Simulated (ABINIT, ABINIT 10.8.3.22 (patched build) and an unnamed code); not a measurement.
# Excitons of NiO2 (P-3m1): kernels and approximations

Wanted: excitons and ε₂ of NiO2 (P-3m1), with cost.

Program: ABINIT 10.8.3.22 (patched build) and the unnamed code. Level of theory: LDA and many-body steps on it, plane waves. Results are calculated unless marked as measured.

## 1. Set-up

It takes space group P-3m1 (No. 164, trigonal). The conventional cell has a = 2.799 Å, b = 2.799 Å, c = 4.618 Å, α = 90.00°, β = 90.00°, γ = 120.00°. Ni has 6 O at 1.88 Å nearest. O has 3 Ni at 1.88 Å nearest. Farther neighbours and most contacts between anions are not listed.

The cell and positions are those that the Materials Project relaxed with its own functionals (PBE, PBE+U or r2SCAN), kept fixed.

## 2. Empty states on the mesh, 3×3×2 mesh, 34 bands

This step: ABINIT 10.8.3.22 (patched build); DFT, LDA, plane waves, norm-conserving pseudopotentials.

The sums over transitions need many empty states on a uniform mesh; this step solves for them.

run.abi

```
acell 3*1.0 Angstrom
rprim 
  2.798781865034 -0.000000000008 0.000000000000
  -1.399390932510 2.423816194775 0.000000000000
  0.000000000000 0.000000000000 4.618273000000
ntypat 2
znucl 28 8
natom 3
typat 1 2 2
xred 
  0.000000000000 0.000000000000 0.500000000000
  0.666666666667 0.333333333333 0.706039000000
  0.333333333333 0.666666666667 0.293961000000
pp_dirpath "pseudos"
pseudos "Ni.upf, O.upf"
ecut 45
ngkpt 3 3 2
nshiftk 1
shiftk 0 0 0
kptopt 1
chksymbreak 0
iscf -2
irdden 1
istwfk *1
nband 34
nbdbuf 4
tolwfr 1e-09
nstep 60
prtvol 0
indata_prefix "in"
outdata_prefix "out"
tmpdata_prefix "tmp"
```

Run with:

```console
$ abinit run.abi > log
```

Numbers of over 12 decimals in the logs are rounded to 6 here.

Log:

```text
.Version 10.8.3.22 of ABINIT. v10.8.2 released Aug 2026.

 Symmetries : space group P-3 m 1 (#164); Bravais hP (primitive hexag.)
[... echo of the input left out ...]
== DATASET  1 ==================================================================
-   mpi_nproc: 1, omp_nthreads: -1 (-1 if OMP is not activated)

--- !DatasetInfo
iteration_state: {dtset: 1, }
dimensions: {natom: 3, nkpt: 6, mband: 34, nsppol: 1, nspinor: 1, nspden: 1, mpw: 3078, }
cutoff_energies: {ecut:  45.0, pawecutdg:  -1.0, }
[...]
0.18551    0.38236    0.50694    0.64179    0.82470    0.82470    0.97626    0.98475
   0.99879    0.99879    1.14463    1.14524    1.15077    1.15077    1.19057    1.19057
   1.43322    1.43678
 prteigrs : prtvol=0 or 1, do not print more k-points.

== END DATASET(S) ==============================================================
================================================================================

 -outvars: echo values of variables after computation  --------
            nband          34
             nkpt           6
          spgroup         164
 [... the other variables as echoed above ...]

 Calculation completed.
```

Wall time 9.2 s (1 MPI rank of Arm Neoverse V1, shared host); peak memory 0.06 GiB.

Numbers from this step:

```
gap                                                           : 1.123 eV
k of the valence top                                          : 0, 0, 0.5
k of the conduction bottom                                    : 0.3333, 0, 0.5
least direct gap                                              : 1.661 eV
k points computed                                             : 6
lowest point of the top converged band, above the valence top : 28.41 eV
```

On this mesh the gap is 1.123 eV.

The density comes from a self-consistent run that is not shown.

## 3. Screening, 3×3×2 mesh, 30 bands, screening to 98 eV

The RPA dielectric matrix is built and inverted for each q.

This step: RPA screening on LDA, plane waves, norm-conserving pseudopotentials.

run.abi, as its differences from that of step 2:

```diff
@@ -21,10 +21,11 @@
 chksymbreak 0
-iscf -2
-irdden 1
 istwfk *1
-nband 34
-nbdbuf 4
-tolwfr 1e-09
-nstep 60
-prtvol 0
+occopt 1
+irdwfk 1
+optdriver 3
+nband 30
+ecuteps 3.6
+inclvkb 2
+awtr 1
+symchi 1
 indata_prefix "in"
```

Run with:

```console
$ abinit run.abi > log
```

Log:

```text
.Version 10.8.3.22 of ABINIT. v10.8.2 released Aug 2026.

 Symmetries : space group P-3 m 1 (#164); Bravais hP (primitive hexag.)
[... echo of the input left out ...]
== DATASET  1 ==================================================================
-   mpi_nproc: 1, omp_nthreads: -1 (-1 if OMP is not activated)

--- !DatasetInfo
iteration_state: {dtset: 1, }
dimensions: {natom: 3, nkpt: 6, mband: 30, nsppol: 1, nspinor: 1, nspden: 1, mpw: 3078, }
cutoff_energies: {ecut:  45.0, pawecutdg:  -1.0, }
[...]
--------------------------------------------------------------------------------
[... chi0 elements left out ...]
 For q-point:  0.000010 0.000020 0.000030
  dielectric constant =   9.4681
  dielectric constant without local fields =  11.3503

  Average fulfillment of the sum rule on Im[epsilon] for q-point    1 :     20.92  [%]
[... wings left out ...]
  q-point number  2        q = ( 0.333333, 0.000000, 0.000000) [r.l.u.]
--------------------------------------------------------------------------------
[... chi0 elements left out ...]
  Average fulfillment of the sum rule on Im[epsilon] for q-point    2 :     27.43  [%]

 [... 4 further q-points ...]
```

Elapsed: 5.4 s, on 1 MPI rank; peak memory 0.14 GiB.

This step gave:

```yaml
eps_infinity_with_local_fields_on_this_mesh_along_the_program_s_q_direction: 9.468
the_same_without_local_fields: 11.35
plasma_frequency: 36.34 eV
plane_waves_in_the_screening_matrix: 67
```

Local fields lower ε∞ by 17 %. On a Γ-centred mesh this coarse the value itself is usually too large, while a short band sum pulls it down.

## 4. Self-energy, 3×3×2 mesh, 30 bands, screening to 98 eV

The self-energy is evaluated for the states that the input lists, and the levels follow from it, in one-shot runs by the linearised quasiparticle equation.

This step: G0W0 on LDA, plane waves, norm-conserving pseudopotentials.

run.abi, as its differences from that of step 3:

```diff
@@ -24,8 +24,19 @@
 irdwfk 1
-optdriver 3
+optdriver 4
 nband 30
+gwcalctyp 0
+ecutsigx 45
+symsigma 1
+nkptgw 3
+kptgw 
+  0.0000000000 0.0000000000 0.5000000000
+  0.3333333333 0.0000000000 0.5000000000
+  0.0000000000 0.0000000000 0.0000000000
+bdgw 
+  13 17
+  14 17
+  14 17
 ecuteps 3.6
-inclvkb 2
-awtr 1
-symchi 1
+irdscr 1
+ppmodel 1
 indata_prefix "in"
```

Run with:

```console
$ abinit run.abi > log
```

Log:

```text
.Version 10.8.3.22 of ABINIT. v10.8.2 released Aug 2026.

 Symmetries : space group P-3 m 1 (#164); Bravais hP (primitive hexag.)
[... echo of the input left out ...]
== DATASET  1 ==================================================================
-   mpi_nproc: 1, omp_nthreads: -1 (-1 if OMP is not activated)

--- !DatasetInfo
iteration_state: {dtset: 1, }
dimensions: {natom: 3, nkpt: 6, mband: 30, nsppol: 1, nspinor: 1, nspden: 1, mpw: 3078, }
cutoff_energies: {ecut:  45.0, pawecutdg:  -1.0, }
[...]
Band     E0 <VxcDFT>   SigX SigC(E0)      Z dSigC/dE  Sig(E)    E-E0       E
[...]
16   5.048 -27.175 -23.374  -1.650   0.717  -0.394 -25.632   1.543   6.591
       17   5.048 -27.175 -23.374  -1.650   0.717  -0.394 -25.632   1.543   6.591

== END DATASET(S) ==============================================================
================================================================================

 -outvars: echo values of variables after computation  --------
           etotal      0.0000000000E+00
            nband          30
             nkpt           6
          spgroup         164
 [... the other variables as echoed above ...]

 Calculation completed.
```

Run time: 4.1 s. Hardware: 1 MPI rank; peak memory 0.15 GiB.

This step gave:

```
G0W0 gap on the points computed              : 2.123 eV
starting gap on the mesh                     : 1.123 eV
k of the valence top                         : 0, 0, 0.5
k of the conduction bottom                   : 0.3333, 0, 0.5
least direct G0W0 gap on the computed points : 2.594 eV
```

The gap on the mesh goes from 1.12 eV to 2.12 eV, a correction of +1.00 eV.

The gap opens by 1.000 eV; the next steps shift the empty bands rigidly by 1.000 eV. The least direct G0W0 gap is 2.594 eV, so this shift leaves the direct transitions +0.07 eV off.

## 5. Excitons

Optical absorption needs the electron-hole interaction, solved here in a basis of vertical transitions on the mesh.

This step: Bethe-Salpeter equation on LDA with a scissors shift, plane waves, norm-conserving pseudopotentials.

run.abi, as its differences from that of step 4:

```diff
@@ -24,19 +24,17 @@
 irdwfk 1
-optdriver 4
-nband 30
-gwcalctyp 0
-ecutsigx 45
-symsigma 1
-nkptgw 3
-kptgw 
-  0.0000000000 0.0000000000 0.5000000000
-  0.3333333333 0.0000000000 0.5000000000
-  0.0000000000 0.0000000000 0.0000000000
-bdgw 
-  13 17
-  14 17
-  14 17
+optdriver 99
+bs_calctype 1
+mbpt_sciss 1.000 eV
+bs_loband 8
+nband 17
+bs_exchange_term 1
+bs_coulomb_term 11
+bs_coupling 0
+bs_algorithm 1
+bs_freq_mesh 0 9 0.05 eV
+zcut 0.15 eV
 ecuteps 3.6
+ecutwfn 22.5
+inclvkb 2
 irdscr 1
-ppmodel 1
 indata_prefix "in"
```

Run with:

```console
$ abinit run.abi > log
```

Log:

```text
.Version 10.8.3.22 of ABINIT. v10.8.2 released Aug 2026.

 Symmetries : space group P-3 m 1 (#164); Bravais hP (primitive hexag.)
[... echo of the input left out ...]
== DATASET  1 ==================================================================
-   mpi_nproc: 1, omp_nthreads: -1 (-1 if OMP is not activated)

--- !DatasetInfo
iteration_state: {dtset: 1, }
dimensions: {natom: 3, nkpt: 6, mband: 17, nsppol: 1, nspinor: 1, nspden: 1, mpw: 1099, }
cutoff_energies: {ecut:  22.5, pawecutdg:  -1.0, }
electrons: {nelect:   3.00000000E+01, charge:   0.00000000E+00, occopt:   1.00000000E+00, tsmear:   1.00000000E-02, }

 Exciton: Calculation of dielectric properties by solving the Bethe-Salpeter equation
 in frequency domain and reciprocal space on a transitions basis set.
 Based on a program developed by L. Reining, V. Olevano, F. Sottile,
 S. Albrecht, and G. Onida. Incorporated in ABINIT by M. Giantomassi.

.Using double precision arithmetic ; gwpc =  8

[... cell and pseudopotentials left out ...]
--------------------------------------------------------------------------------

 ==== K-mesh for the wavefunctions ====
 Number of points in the irreducible wedge :     6
[... list of points left out ...]
 Together with 12 symmetry operations and time-reversal symmetry
 yields    18 points in the full Brillouin Zone.

 ==== Q-mesh for the screening function ====
 Number of points in the irreducible wedge :     6
[... list of points left out ...]
 Together with 12 symmetry operations and time-reversal symmetry
 yields    18 points in the full Brillouin Zone.

 vcoul_init : cutoff-mode = AUXILIARY_FUNCTION
 q-points for optical limit:   1
     1)      0.000010    0.000020    0.000030
 setmesh: FFT mesh size selected  =    15x   15x   25
          total number of points  =         5625

 ==== Fundamental parameters for the solution of the Bethe-Salpeter equation: ====
 Algorithm: Direct diagonalization.
 Dimension of the v, W matrices,  npweps  = 67
 Cutoff for the wavefunctions,    npwwfn  = 1099
 Number of k-points in the IBZ,   nkibz   = 6
 Highest empty band included,     nband   = 17
 === Spin UP ===
 Number of resonant transitions          288
 Lowest occupied state                   8
 Highest occupied state                  15
 Lowest unoccupied state                 16
 Highest unoccupied state                17
 Minimum frequency [eV]           Emin    =   0.00
 Maximum frequency [eV]           Emax    =   9.00
 Frequency step [eV]              dE      =   0.05
 Lorentzian broadening [eV]       eta     =   0.15
 RPA L0 with KS energies and KS wavefunctions
 Scissors operator energy [eV] =          1.00
 Local fields effects (v term) included
 Excitonic effects (W term) included
 Full W_GG' included
 W is read from an external SCR file
 Resonant-only calculation (Hermitian case)

 Calculating epsilon_Macro(q-->0,w), along the following directions:
 q = (  0.728985  0.000000  0.000000) [r.l.u.]
 q = (  0.000000  0.728985  0.000000) [r.l.u.]
 q = (  0.000000  0.000000  1.388988) [r.l.u.]
 q = (  0.841760 -0.420880  0.000000) [r.l.u.]
 q = ( -0.000000  0.728985  0.000000) [r.l.u.]
 q = (  0.000000  0.000000  1.388988) [r.l.u.]
 Number of electrons calculated from density =   29.9188; Expected =   30.0000
 average of density, n =  0.141514
 r_s =    1.1904
 omega_plasma =   36.2874 [eV]

. Writing resonant excitonic Hamiltonian on file out_BSR; file size=   0.00 [Gb].
 Direct diagonalization of the resonant excitonic Hamiltonian, Matrix size= 288
. Using LAPACK sequential version.
 Excitonic eigenvalues in eV up to n=   32
   1.59949   1.63134   1.73654   1.95227   1.95916   2.00300   2.04788   2.05347
   2.09897   2.12888   2.16002   2.16414   2.17999   2.30959   2.32559   2.33526
   2.34041   2.35796   2.36354   2.36480   2.40064   2.42095   2.47742   2.48744
   2.49702   2.50813   2.51303   2.52404   2.56262   2.56415   2.60074   2.60856

 First excitonic eigenvalue=    1.60 [eV]
 Last  excitonic eigenvalue=   19.18 [eV]

 GW  direct gap       2.66  0.00 [eV]
 EXC direct gap       1.60  0.00 [eV]
 EXC binding energy   1.06  0.00 [eV]

 Excitonic eigenvalues up to the GW energy gap [eV]
  1 (  1.60  0.00)
  2 (  1.63  0.00)
  3 (  1.74  0.00)
  4 (  1.95  0.00)
  5 (  1.96  0.00)
  6 (  2.00  0.00)
[...]
33 (  2.62  0.00)
 34 (  2.65  0.00)
 35 (  2.66  0.00)

 Macroscopic dielectric function:
 omega [eV] <KS_RPA_nlf>  <GW_RPA_nlf>  <BSE>
   0.0000   9.6842   0.0000   7.3969   0.0000   8.3798   0.0000
   0.0500   9.6874   0.0197   7.3980   0.0068   8.3822   0.0142
   0.1000   9.6971   0.0396   7.4014   0.0137   8.3891   0.0284
   0.1500   9.7134   0.0597   7.4070   0.0205   8.4008   0.0427
   0.2000   9.7362   0.0802   7.4150   0.0275   8.4172   0.0573
   0.2500   9.7659   0.1013   7.4252   0.0345   8.4385   0.0721
   0.3000   9.8025   0.1230   7.4378   0.0416   8.4646   0.0873
   0.3500   9.8463   0.1455   7.4527   0.0488   8.4958   0.1029
   0.4000   9.8975   0.1690   7.4701   0.0561   8.5323   0.1191
   0.4500   9.9566   0.1938   7.4899   0.0636   8.5741   0.1359

 Writing KS-RPA macroscopic dielectric function without local fields to file: out_RPA_NLF_MDF
 Writing GW-RPA macroscopic dielectric function without local fields to file: out_GW_NLF_MDF
 Writing EXC Macroscopic dielectric function to file: out_EXC_MDF

== END DATASET(S) ==============================================================
================================================================================

 -outvars: echo values of variables after computation  --------
           etotal      0.0000000000E+00
            nband          17
             nkpt           6
          spgroup         164
 [... the other variables as echoed above ...]

 Calculation completed.
```

Run time: 5.5 s. Hardware: 1 MPI rank; peak memory 0.08 GiB.

This step gave:

```
direct gap of the transition levels                            : 2.661 eV
transitions in the window                                      : 288
first strong exciton (over a fiftieth of the strongest listed) : 1.959 eV
lowest state                                                   : 1.599 eV
binding of the lowest state below the direct gap               : 1.062 eV
Coulomb term of one mesh cell                                  : 0.5228 eV
```

The lowest state lies at 1.599 eV, 1.062 eV under the direct gap.

Lines within 3 meV are set at the lowest of them, and the highest group, which the list may cut short, is left out. Exciton lines, with heights relative to the strongest:

```tsv
position (eV)	oscillator strength, relative
1.599	0.1
1.631	0.1
1.736	0.1
1.952	1.2
1.959	6.1
2.003	3.4
2.048	0.0
2.054	0.1
2.099	2.5
2.129	1.8
2.160	100
2.164	98
2.180	0.4
2.310	7.9
2.326	0.3
```

The ε₂ has structure finer than the step of the table below, so its rows give means over 0.5 eV, whole bins alone (the curve runs from 0 to 9 eV). Peaks (eV: height): BSE 2.15: 14.8, 2.95: 16.8, 4.30: 11.5; no electron-hole interaction 2.85: 10.7, 4.00: 16.2, 5.05: 10.6, 5.90: 9.09, 7.20: 3.72; Kohn-Sham, no shift 1.85: 10.6, 3.00: 16.2, 4.05: 10.6, 4.90: 9.08, 6.20: 3.72.

Mean over the three Cartesian directions of q; broadening 0.15 eV; transition window only. Limits: finite bands, cutoff and mesh; no spin polarisation; d states lean on the start; coarse k mesh. Table of ε₂ by photon energy; means over each step:

```tsv
photon energy (eV)	BSE	no electron-hole interaction	Kohn-Sham, no shift
0.5	0.157	0.0722	0.227
1.0	0.420	0.167	0.708
1.5	1.25	0.333	4.03
2.0	8.53	0.780	9.37
2.5	13.2	4.09	12.8
3.0	14.8	9.41	13.9
3.5	7.06	12.8	8.63
4.0	5.77	14.0	8.48
4.5	6.09	8.65	6.93
5.0	1.92	8.49	6.49
5.5	1.10	6.94	2.29
6.0	1.42	6.50	2.17
6.5	1.44	2.30	1.85
7.0	0.660	2.18	1.44
7.5	0.308	1.85	0.545
8.0	0.181	1.44	0.168
8.5	0.0831	0.550	0.103
```

## 6. Triplet (no exchange term)

run.abi, as its differences from that of step 5:

```diff
@@ -27,5 +27,5 @@
 mbpt_sciss 1.000 eV
-bs_loband 8
+bs_loband 10
 nband 17
-bs_exchange_term 1
+bs_exchange_term 0
 bs_coulomb_term 11
@@ -33,3 +33,3 @@
 bs_algorithm 1
-bs_freq_mesh 0 9 0.05 eV
+bs_freq_mesh 0 7 0.05 eV
 zcut 0.15 eV
```

Run with:

```console
$ abinit run.abi > log
```

Log:

```text
.Version 10.8.3.22 of ABINIT. v10.8.2 released Aug 2026.

 Symmetries : space group P-3 m 1 (#164); Bravais hP (primitive hexag.)
[... echo of the input left out ...]
== DATASET  1 ==================================================================
-   mpi_nproc: 1, omp_nthreads: -1 (-1 if OMP is not activated)

--- !DatasetInfo
iteration_state: {dtset: 1, }
dimensions: {natom: 3, nkpt: 6, mband: 17, nsppol: 1, nspinor: 1, nspden: 1, mpw: 1099, }
cutoff_energies: {ecut:  22.5, pawecutdg:  -1.0, }
electrons: {nelect:   3.00000000E+01, charge:   0.00000000E+00, occopt:   1.00000000E+00, tsmear:   1.00000000E-02, }

 Exciton: Calculation of dielectric properties by solving the Bethe-Salpeter equation
 in frequency domain and reciprocal space on a transitions basis set.
 Based on a program developed by L. Reining, V. Olevano, F. Sottile,
 S. Albrecht, and G. Onida. Incorporated in ABINIT by M. Giantomassi.

.Using double precision arithmetic ; gwpc =  8

[... cell and pseudopotentials left out ...]
--------------------------------------------------------------------------------

 ==== K-mesh for the wavefunctions ====
 Number of points in the irreducible wedge :     6
[... list of points left out ...]
 Together with 12 symmetry operations and time-reversal symmetry
 yields    18 points in the full Brillouin Zone.

 ==== Q-mesh for the screening function ====
 Number of points in the irreducible wedge :     6
[... list of points left out ...]
 Together with 12 symmetry operations and time-reversal symmetry
 yields    18 points in the full Brillouin Zone.

 vcoul_init : cutoff-mode = AUXILIARY_FUNCTION
 q-points for optical limit:   1
     1)      0.000010    0.000020    0.000030
 setmesh: FFT mesh size selected  =    15x   15x   25
[...]
average of density, n =  0.141514
 r_s =    1.1904
 omega_plasma =   36.2874 [eV]

. Writing resonant excitonic Hamiltonian on file out_BSR; file size=   0.00 [Gb].
 Direct diagonalization of the resonant excitonic Hamiltonian, Matrix size= 216
. Using LAPACK sequential version.
 Excitonic eigenvalues in eV up to n=   32
   1.59060   1.61831   1.73749   1.77905   1.81746   1.95841   1.97209   1.97511
   2.02357   2.07985   2.12975   2.13427   2.16030   2.17993   2.30283   2.30456
   2.32476   2.33047   2.33655   2.34533   2.38042   2.39299   2.41160   2.46083
   2.47273   2.49044   2.50820   2.51878   2.54903   2.54953   2.57678   2.58911

 First excitonic eigenvalue=    1.59 [eV]
 Last  excitonic eigenvalue=    6.85 [eV]

 GW  direct gap       2.66  0.00 [eV]
 EXC direct gap       1.59  0.00 [eV]
 EXC binding energy   1.07  0.00 [eV]

 Excitonic eigenvalues up to the GW energy gap [eV]
  1 (  1.59  0.00)
  2 (  1.62  0.00)
  3 (  1.74  0.00)
[...]
36 (  2.64  0.00)
 37 (  2.65  0.00)

 Macroscopic dielectric function:
 omega [eV] <KS_RPA_nlf>  <GW_RPA_nlf>  <BSE>
   0.0000   9.4349   0.0000   7.1807   0.0000   9.7911   0.0000
   0.0500   9.4382   0.0197   7.1819   0.0068   9.7944   0.0203
   0.1000   9.4478   0.0394   7.1852   0.0136   9.8044   0.0406
[...]
0.4000   9.6473   0.1683   7.2533   0.0557  10.0097   0.1720
   0.4500   9.7061   0.1930   7.2730   0.0631  10.0700   0.1968

 Writing KS-RPA macroscopic dielectric function without local fields to file: out_RPA_NLF_MDF
 Writing GW-RPA macroscopic dielectric function without local fields to file: out_GW_NLF_MDF
 Writing EXC Macroscopic dielectric function to file: out_EXC_MDF

== END DATASET(S) ==============================================================
================================================================================

 -outvars: echo values of variables after computation  --------
           etotal      0.0000000000E+00
            nband          17
             nkpt           6
          spgroup         164
 [... the other variables as echoed above ...]

 Calculation completed.
```

Run time: 4 s. Hardware: 1 MPI rank; peak memory 0.08 GiB.

The lowest triplet lies at 1.591 eV; without spin-orbit coupling triplets are dark, so no spectrum is read.

(Part 1 of 3 ends here.)

[Paths, hosts, dates, memory and timing lines, banners, echoed tables and standing remarks are left out of the program output.]

[Logs are printed without paths, hosts, clocks, repeated set-up lines and the standing remarks that a program may print on its own settings, such as how far it seeks lower states.]

[Runs of the session that timed out or met a known fault of the program may be left out.]

[Hosts, paths, dates, database ids (printed as entryN), source tags and the programs' standing remarks are cut or masked in the printed files.]

[G0W0 gaps are taken among the corrected bands and points alone; a level outside them can change the order at an edge.]

[Where the unnamed code stands beside ABINIT at settings called matched, ABINIT's density can come from a denser mesh and the files from another edition; pairs whose starting gaps differed by over 0.03 eV were left out, so agreement reads better than it is.]
